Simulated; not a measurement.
# Charge state 0 of V_N-V_Ga in GaN (F-43m), part 2 of 2

One charge state (0) of a complex in GaN (F-43m), run in a cell of 54 host atoms with 1 N and 1 Ga taken out.

Plane-wave PAW DFT, r2SCAN; relaxation and single points of a defect supercell.

So far: Set-up; Geometry, r2SCAN.

## (3) Single point on the relaxed structure

Level of this step: plane-wave PAW DFT, r2SCAN; single point of a neutral defect supercell on the structure relaxed with r2SCAN; PAW set soft_1.

This run also reports how far each state near the gap is spread, and the spin density at the nuclei.

Input file q0_M2.point/input.yaml:

```yaml
crystal:
  checkpoint: "../q0_M2.relax.run"
  host: checkpoint
basis:
  ecutwfc: 500
  xc_grid: 2
hamiltonian:
  xc: r2scan
  pseudopotentials: { kind: paw, paw: { folder: soft_1 } }
kpoints:
  mp_grid: { grid: [2, 2, 2], shift: [0.5, 0.5, 0.5] }
magnetization:
  spin_polarized: true
  initial_magnetization: 2
  spin_locking: { lock_magnetization: hard }
scf:
  occupations: { method: fermi_dirac, width: 0.01 }
  max_iter: 80
output:
  forces: true
  eigenvalues: true
  charged_corrections:
    epsilon: 6.0
    static_epsilon: 10.56
    defect_position: [0.375, 0.375, 0.541667]
  eigenstates: { localisation: true }
  populations: true
  efg: {}
  band_densities: [{ bands: [v1, v1] }, { bands: [c1, c1] }]
  write_density: true
  write_potential: true
  volumetric_format: npy
  elf: true
checkpoint:
  read: "../q0_M2.relax.run"
  write: "../q0_M2.point.run"
  compress: false
  write_wavefunctions: false
  write_every: 100000
```

Run with:

```
$ dft run input.yaml --threads 8 --pin off --max-ram 15073MiB --backend cpu --events-out ev --progress --plain --runs-dir out
```

Numbers of over 12 decimals in the logs are rounded to 6 here.

The log of the run:

```text
[...]
crystal.checkpoint: the structure is that of <dir>, a `relax` run, at its step 8: its result, under r2scan at a charge of 0 e; 52 atoms read, 0 with a starting moment; crystal.structure_sha256 for this input is
[...]
Crystal: 52 atoms, lattice volume = 614.353 Å³
Basis set: ecut = 500 eV, 15593 PW (Γ), exchange–correlation on 144×144×144 points (8 copies of the dense FFT grid, shifted against one another)
Bands: 287, of which v1, the nominal top of the filled ones, is band 234 counted from 1 (233 counted from 0)
Symmetry: 1 space group operations
[...]
k-points: 4 of 8 (time reversal used)
[...]
Stability of the state it starts from, as read at its close in the collinear treatment: not read, because the mixer in use, unlike msr1, does not test its closes by its own steps (another_mixer); its run was given moments
Starting moments: Σ|m| = 2 μB on 52 of 52 sites; this step starts from the density that it was given
[...]
SCF iter   2: F=-108579.121625 eV  HF=-108579.121625 eV  |F-HF|=6.87e-9  |Δ(HF+E_count)|=   5.62e-9  Δρ=6.01e-7 (↑5.85e-7 ↓6.01e-7)  dr2=8.01e-9  dr2_τ=4.60e-11  dr2_m=1.98e-11  M=2.000 μB ∫|m|=2.351 μB  ethr=2.93e-12  ⟨swp⟩=6.0  Hψ=10080  notcnv=0
SCF 1 converged in 2 iterations: F = -108579.121625 eV  dr2 = 8.01e-9
[...]
this state was not tested for a lower state beside it, because the mixer in use, unlike msr1, does not test its closes by its own steps (another_mixer; see scf.mixing.algorithm and scf.lower_state_search)
SCF converged after 2 iterations
Magnetization: 2.0000 μB (235.0000 up, 233.0000 down)
Absolute magnetization: 2.3542 μB (∫|ρ↑−ρ↓|, with the PAW one-centre terms)
[...]
Per-site moments (μB) at R_I (Å): [(7.465496704323986e-5, 0.802811), (-0.00142942, 0.798586), (0.00011684, 0.798586), [... 49 left out ...]
Free energy (F): -108579.121625 eV
[...]
Internal energy: -108579.121617 eV  (E = F + TS)
E sigma→0 (E₀):  -108579.121621 eV
Entropy (-TS):   -0.000008 eV (-0.000 meV/atom)
Fermi energy:    9.592131 (↑ 10.457634, ↓ 9.592131) eV
[...]
--- Forces (eV/Å), atoms counted from 1 ---
  atom   1  Ga    -0.00421366    -0.00200069     0.00917363
  atom   2  N      0.00195574     0.00310982    -0.00919635
  [... 9 atoms left out ...]
  atom  12  N      0.00596873    -0.00465945    -0.00788990
  [... 9 atoms left out ...]
  atom  22  N     -0.00357644    -0.00540290     0.00424568
  [... 1 atom left out ...]
  atom  24  N     -0.00155944     0.00904432    -0.00465414
  [... 2 atoms left out ...]
  atom  27  Ga    -0.00600755    -0.00599303    -0.00310847
  atom  28  N     -0.00121531    -0.00427611     0.00078198
  [... 2 atoms left out ...]
  atom  31  Ga     0.00407933    -0.00097678     0.00052184
  atom  32  N     -0.00107896     0.00508482     0.00046091
  [... 5 atoms left out ...]
  atom  38  N     -0.00357417    -0.00483922     0.00002270
  [... 4 atoms left out ...]
  atom  43  Ga     0.00249724     0.00507010     0.00067290
  atom  44  N      0.00122667    -0.00043146    -0.00089010
  [... 8 atoms left out ...]
  max |Σ_I F_I| component: 3.87e-3 eV/Å
--- PAW observables at the nuclei: V_zz in 10²¹ V/m², potentials from the cell's mean, atoms counted from 1 ---
  [... 22 lines on atoms farther from the defect left out ...]
  atom  12  N  V_zz =    +2.400199   η = 0.0280   by run symmetry: allowed
            electrostatic potential = -517.448756 V   contact ρ = 1413.850991 e/Å³   contact ρ_s (e/Å³): all electrons +0.705633, valence +1.239096
  [... 18 lines on atoms farther from the defect left out ...]
  atom  22  N  V_zz =    +1.520162   η = 0.1973   by run symmetry: allowed
[...]
atom  24  N  V_zz =    +2.434905   η = 0.0279   by run symmetry: allowed
[...]
atom  27  Ga V_zz =    +8.723465   η = 0.1816   by run symmetry: allowed
[...]
atom  28  N  V_zz =    +4.272937   η = 0.0205   by run symmetry: allowed
[...]
atom  31  Ga V_zz =    +8.991373   η = 0.2182   by run symmetry: allowed
[...]
atom  32  N  V_zz =    +1.492205   η = 0.2396   by run symmetry: allowed
[...]
atom  38  N  V_zz =    +1.482306   η = 0.2517   by run symmetry: allowed
[...]
atom  43  Ga V_zz =    +8.992489   η = 0.2195   by run symmetry: allowed
[...]
atom  44  N  V_zz =    +1.492110   η = 0.2348   by run symmetry: allowed
[...]
--- Band table (eV; the first three rows and the last of 8) ---
[...]
[... further k-points left out ...]
--- Löwdin populations: 52 sites ---
  site symbol       q [e]    m [muB]
     0     Ga     12.1603     0.0004
     1      N      5.8076    -0.0012
  [... 9 atoms left out ...]
    11      N      5.6919     0.5272
  [... 9 atoms left out ...]
    21      N      5.7919     0.0028
  [... 1 atom left out ...]
    23      N      5.6910     0.5299
  [... 2 atoms left out ...]
    26     Ga     12.3436     0.0354
    27      N      5.6436     0.6607
  [... 2 atoms left out ...]
    30     Ga     12.3420     0.0297
    31      N      5.7921     0.0028
  [... 5 atoms left out ...]
    37      N      5.7920     0.0067
  [... 4 atoms left out ...]
    42     Ga     12.3420     0.0298
    43      N      5.7921     0.0028
  [... 8 atoms left out ...]
  spilling = 0.001733 (of n_electrons = 468.000000)
--- Band densities, each state counted as filled ---
  window                                       electrons  max residual (eV)  cut levels
  bands: [v1, v1]                    1.000000 + 1.000000             2.9e-5           0
  bands: [c1, c1]                    1.000000 + 1.000000             2.7e-5           0
```

Elapsed: 55 s, on 8 threads of Arm Neoverse V2, shared host; peak memory 7.7 GiB.

From eigenstates.tsv, first k-point; energies on the run's zero. The participation number counts the atoms that a state is spread over, of 52; bands count from 0.

```csv
spin,band,energy (eV),occupation,participation,largest share on,share
down,227,8.285,1.00,30.8,N2,0.06
down,228,8.299,1.00,30.8,N2,0.06
down,229,8.518,1.00,19.3,N28,0.11
down,230,8.662,1.00,29.2,N18,0.05
down,231,8.680,1.00,24.7,N24,0.10
down,232,9.001,1.00,20.9,Ga27,0.08
down,233,9.889,0.00,3.4,N28,0.52
down,234,9.968,0.00,4.0,N24,0.35
down,235,11.859,0.00,35.4,Ga27,0.09
down,236,12.542,0.00,19.6,Ga27,0.16
down,237,12.662,0.00,9.7,Ga43,0.20
up,229,8.181,1.00,29.3,N22,0.06
up,230,8.264,1.00,30.2,N28,0.08
up,231,8.424,1.00,14.5,N12,0.16
up,232,8.585,1.00,31.4,N50,0.05
up,233,8.735,1.00,22.8,N12,0.09
up,234,8.884,1.00,24.0,Ga27,0.09
up,235,11.793,0.00,33.1,Ga27,0.10
up,236,12.441,0.00,19.6,Ga27,0.16
up,237,12.553,0.00,9.1,Ga43,0.20
up,238,13.556,0.00,47.7,Ga47,0.03
up,239,13.662,0.00,46.8,Ga49,0.03
```

Under r2SCAN at the first k-point of a 2×2×2 shifted mesh, the highest filled state is spin down, spread over 21 of 52 atoms, and the lowest empty one, 0.89 eV above it, is spin down, spread over 3 of 52 atoms.

Löwdin populations of the atoms near the centre, and their excess over far atoms of the same element, which can also hold differences between inequivalent host sites (the log counts sites from 0):

```csv
atom,distance from the centre (Å),electrons,excess
Ga27,2.40,12.344,0.182
Ga43,2.41,12.342,0.181
Ga31,2.41,12.342,0.181
N24,2.60,5.691,-0.113
N12,2.60,5.692,-0.112
N28,2.64,5.644,-0.161
N38,3.30,5.792,-0.012
N44,3.30,5.792,-0.012
```

The largest moments in the atoms' spheres: N28 0.47, N24 0.37, N12 0.37, N34 0.07, N46 0.07, N52 0.06 μB.

Isotropic hyperfine couplings from the contact spin densities (Fermi contact term with core polarisation, no dipolar part), the largest:

```csv
atom,isotope,distance from the centre (Å),contact spin density (e/Å³),A (MHz)
Ga45,69Ga,3.31,-0.701,-55.9
Ga33,69Ga,3.32,-0.701,-55.8
Ga25,69Ga,4.03,-0.633,-50.4
Ga39,69Ga,3.30,-0.620,-49.4
Ga17,69Ga,3.31,-0.618,-49.3
Ga23,69Ga,3.30,-0.613,-48.8
Ga11,69Ga,3.30,-0.611,-48.7
Ga19,69Ga,4.01,-0.573,-45.7
Ga7,69Ga,4.02,-0.570,-45.5
Ga27,69Ga,2.40,0.295,23.5
```

Spin density in the ac plane at fractional y = 0.375, through the centre, with atoms of Ga and N within 0.45 Å of it.

Values in e/Å³, 13 rows by 16 columns, each cell a mean:
```
0.00 0.00 0.00 0.00 0.00 0.00 0.00 0.00 0.00 0.00 0.00 0.00 0.00 0.00 0.00 0.00
0.01 0.00 0.00 0.00 0.00 0.00 0.00 0.03 0.01 0.00 0.00 0.00 0.00 0.00 0.00 0.02
0.07 0.16 0.13 0.01 0.00 0.06 0.25 0.11 0.04 0.00 0.00 0.03 0.02 0.01 0.00 0.02
0.01 0.10 0.22 0.04 0.00 0.02 0.18 0.21 0.01 0.00 0.00 0.02 0.02 0.03 0.00 0.00
0.00 0.00 0.02 0.02 0.00 0.00 0.01 0.03 0.01 0.00 0.00 0.00 0.00 0.00 0.00 0.00
0.00 0.00 0.00 0.00 0.00 0.00 0.00 0.00 0.00 0.00 0.00 0.00 0.00 0.00 0.00 0.00
0.00 0.00 0.00 0.00 0.00 0.00 0.00 0.00 0.00 0.00 0.00 0.00 0.00 0.00 0.00 0.00
0.00 0.00 0.00 0.00 0.00 0.01 0.01 0.01 0.01 0.01 0.00 0.00 0.00 0.00 0.00 0.00
0.00 0.00 0.00 0.00 0.00 0.00 0.01 0.01 0.01 0.00 0.00 0.00 0.00 0.00 0.00 0.00
0.00 0.00 0.00 0.00 0.00 0.00 0.00 0.00 0.00 0.00 0.00 0.00 0.00 0.00 0.00 0.00
0.00 0.00 0.00 0.00 0.00 0.00 0.01 0.01 0.00 0.00 0.00 0.01 0.00 0.00 0.00 0.00
0.00 0.00 0.00 0.00 0.00 0.00 0.02 0.01 0.00 0.00 0.00 0.01 0.02 0.01 0.00 0.00
0.00 0.00 0.00 0.00 0.00 0.00 0.01 0.02 0.00 0.00 0.00 0.00 0.01 0.02 0.00 0.00
```
Columns run along a (9.5 Å), rows up along c (9.5 Å). Atoms in or near the plane, at fractional coordinates: Ga at (0.00, 0.00), N at (0.08, 0.09), Ga at (0.00, 0.33), N at (0.09, 0.42), Ga at (0.00, 0.67), N at (0.06, 0.76), Ga at (0.33, 0.00), N at (0.42, 0.08), Ga at (0.34, 0.33), N at (0.42, 0.76), Ga at (0.67, 0.00), N at (0.75, 0.08), Ga at (0.66, 0.33), N at (0.75, 0.42) and more.

Electrostatic potential energy in the ac plane at fractional y = 0.375, through the centre, with atoms of Ga and N within 0.45 Å of it. With pseudopotentials it is smooth inside the atoms' cores, unlike the true potential.

Ten even steps from '0' (-27 eV) to '9' (36 eV), each cell a mean:
```
964565459964565459964565459
654566545654566545764566545
444566655444566655444566655
434566666543466666544566665
300366666630145556510256555
410156666641014444520035444
443256666665334455442024456
855566666666655479845555479
974566666666665459964565459
664566666666666545754566545
444566666666666655444566655
544566666666666666544566666
510255555666665555410255555
520025444566665444520035444
442024456445664466442024456
844555479954565489745555479
964565459974565469964565459
654566545764556545754566545
444566655444566654444566655
544566666544566666544566666
510255555510255555510255555
520025444520025444520035444
442124456442124455442124456
854555479845555479844555479
```
Columns run along a (9.5 Å; values clipped at the 3rd and 97th percentile), rows up along c (9.5 Å). Atoms in or near the plane, at fractional coordinates: Ga at (0.00, 0.00), N at (0.08, 0.09), Ga at (0.00, 0.33), N at (0.09, 0.42), Ga at (0.00, 0.67), N at (0.06, 0.76), Ga at (0.33, 0.00), N at (0.42, 0.08), Ga at (0.34, 0.33), N at (0.42, 0.76), Ga at (0.67, 0.00), N at (0.75, 0.08), Ga at (0.66, 0.33), N at (0.75, 0.42) and more.

Valence density in the ac plane at fractional y = 0.375, through the centre, with atoms of Ga and N within 0.45 Å of it. It is the smooth field of the valence electrons, not physical close to the nuclei.

Ten steps, logarithmic in the rise over the least value, from '_' (0 e/Å³) to '@' (13 e/Å³), each cell a mean:
```
@@**--::::::::++%%@@**--::::::::++@@@@**--::::::::++%%
**++--........::==**++--........::==**++--........::==
====--::______..::--==--::..____..::------::..__....--
==++==--..______..--==++==::..__..::--====--::......--
==****++::..____..--++****==::....::==++**++--::....--
==******==..______..==++**++==--::::--++****++--::::--
====++++==::________::--++++====++++====++**++==--++++
##==------..__________..::----==##@@##==--====--==**@@
@@**--::....______________..::::++%%@@**--::::::::++%%
**++--....____________________..::==**++--........::==
------::..______________________..::------::..____..::
--====--::..____________________..::======--....__..::
==++**++--::......__________......::==++**++--::....::
--++****++--::::::............::::::==++****++--::::::
====++**++====++++==::......::--++++====++**++==--++++
##==--====--==**@@%%++::....::==%%@@##==--====--==##@@
@@**--::::::::++%%@@##--::....--**@@@@**--::::::::++%%
**++--........::==**++--::......--++**++--........::==
------::..____..::------::..__....::------::..____..::
======--::..__..::--====--::..__..::======--::..__..::
==++**++--::....::==++**++--::....::==++**++--::....::
--++****++--::::::--++****++--::::::--++****++--::::::
====++**++====++++====++**++====++++====++**++==--++++
##==--====--==##@@##==--====--==##@@##==--====--==**@@
```
Columns run along a (9.5 Å), rows up along c (9.5 Å). Atoms in or near the plane, at fractional coordinates: Ga at (0.00, 0.00), N at (0.08, 0.09), Ga at (0.00, 0.33), N at (0.09, 0.42), Ga at (0.00, 0.67), N at (0.06, 0.76), Ga at (0.33, 0.00), N at (0.42, 0.08), Ga at (0.34, 0.33), N at (0.42, 0.76), Ga at (0.67, 0.00), N at (0.75, 0.08), Ga at (0.66, 0.33), N at (0.75, 0.42) and more.

From the caveats of place-levels on the r2SCAN run of this state at a 2×2×2 shifted mesh, each cut to its opening words:

- charge 0 (2 μB): the far atoms show a dipole or second moment of the defect's charge, for which the correction takes or leaves out 0.114 eV: further moments aren't read, and [...]
- charge 0 (2 μB): flagged: stability check not made

## (4) What came out

```
charge                                                                 : 0
total moment                                                           : 2.00 μB, locked in the input
energy gained in the first finished relaxation of this state as set up : 1.58 eV, from the randomly displaced start
largest displacement from the ideal sites                              : 0.19 Å
atoms nearest to the centre                                            : Ga 2.40, Ga 2.41, Ga 2.41, N 2.60, N 2.60, N 2.64 Å
highest filled state at the first k-point                              : spin down, spread over 21 of 52 atoms
lowest empty state at the first k-point                                : 0.89 eV above it, spin down, spread over 3 of 52 atoms
largest moment in an atom's sphere                                     : 0.47 μB on N28
largest contact hyperfine coupling                                     : -56 MHz (69Ga, Ga45)
```

**Reading.** At charge 0 the cell relaxes by 1.58 eV from its start (a figure that depends in part on that start) in its first finished relaxation; after the last one (r2SCAN) atoms stand up to 0.19 Å from the ideal sites; at the first k-point the highest filled state is spread over 21 of 52 atoms and the lowest empty one lies 0.89 eV above it. place-levels (r2SCAN) holds charge 0 at 2 μB (lowest) and 0 μB (0.13 eV over the lowest), and puts (+1/0) at 0.70 eV and (0/−1) at 1.05 eV above the valence top, with a gap of 2.17 eV. The energy fell by 1.581 eV from the randomly displaced start; against the sites as typed, N28 ends farthest off, by 0.19 Å, once the mean shift is taken out. Limits: r2SCAN makes the gap too small and tends to spread out bound carriers.

[Logs are printed without paths, hosts, clocks, repeated set-up lines and the standing remarks that a program may print on its own settings, such as how far it seeks lower states.]

[Hosts, paths, dates, database ids (printed as entryN), source tags and the programs' standing remarks are cut or masked in the printed files.]

[A defect's name tells the site on which it was built; relaxed atoms can leave that site.]

[For some hosts the program warned that the k-mesh of the response run may be too coarse for force constants and the static dielectric constant; such warnings are not shown here.]
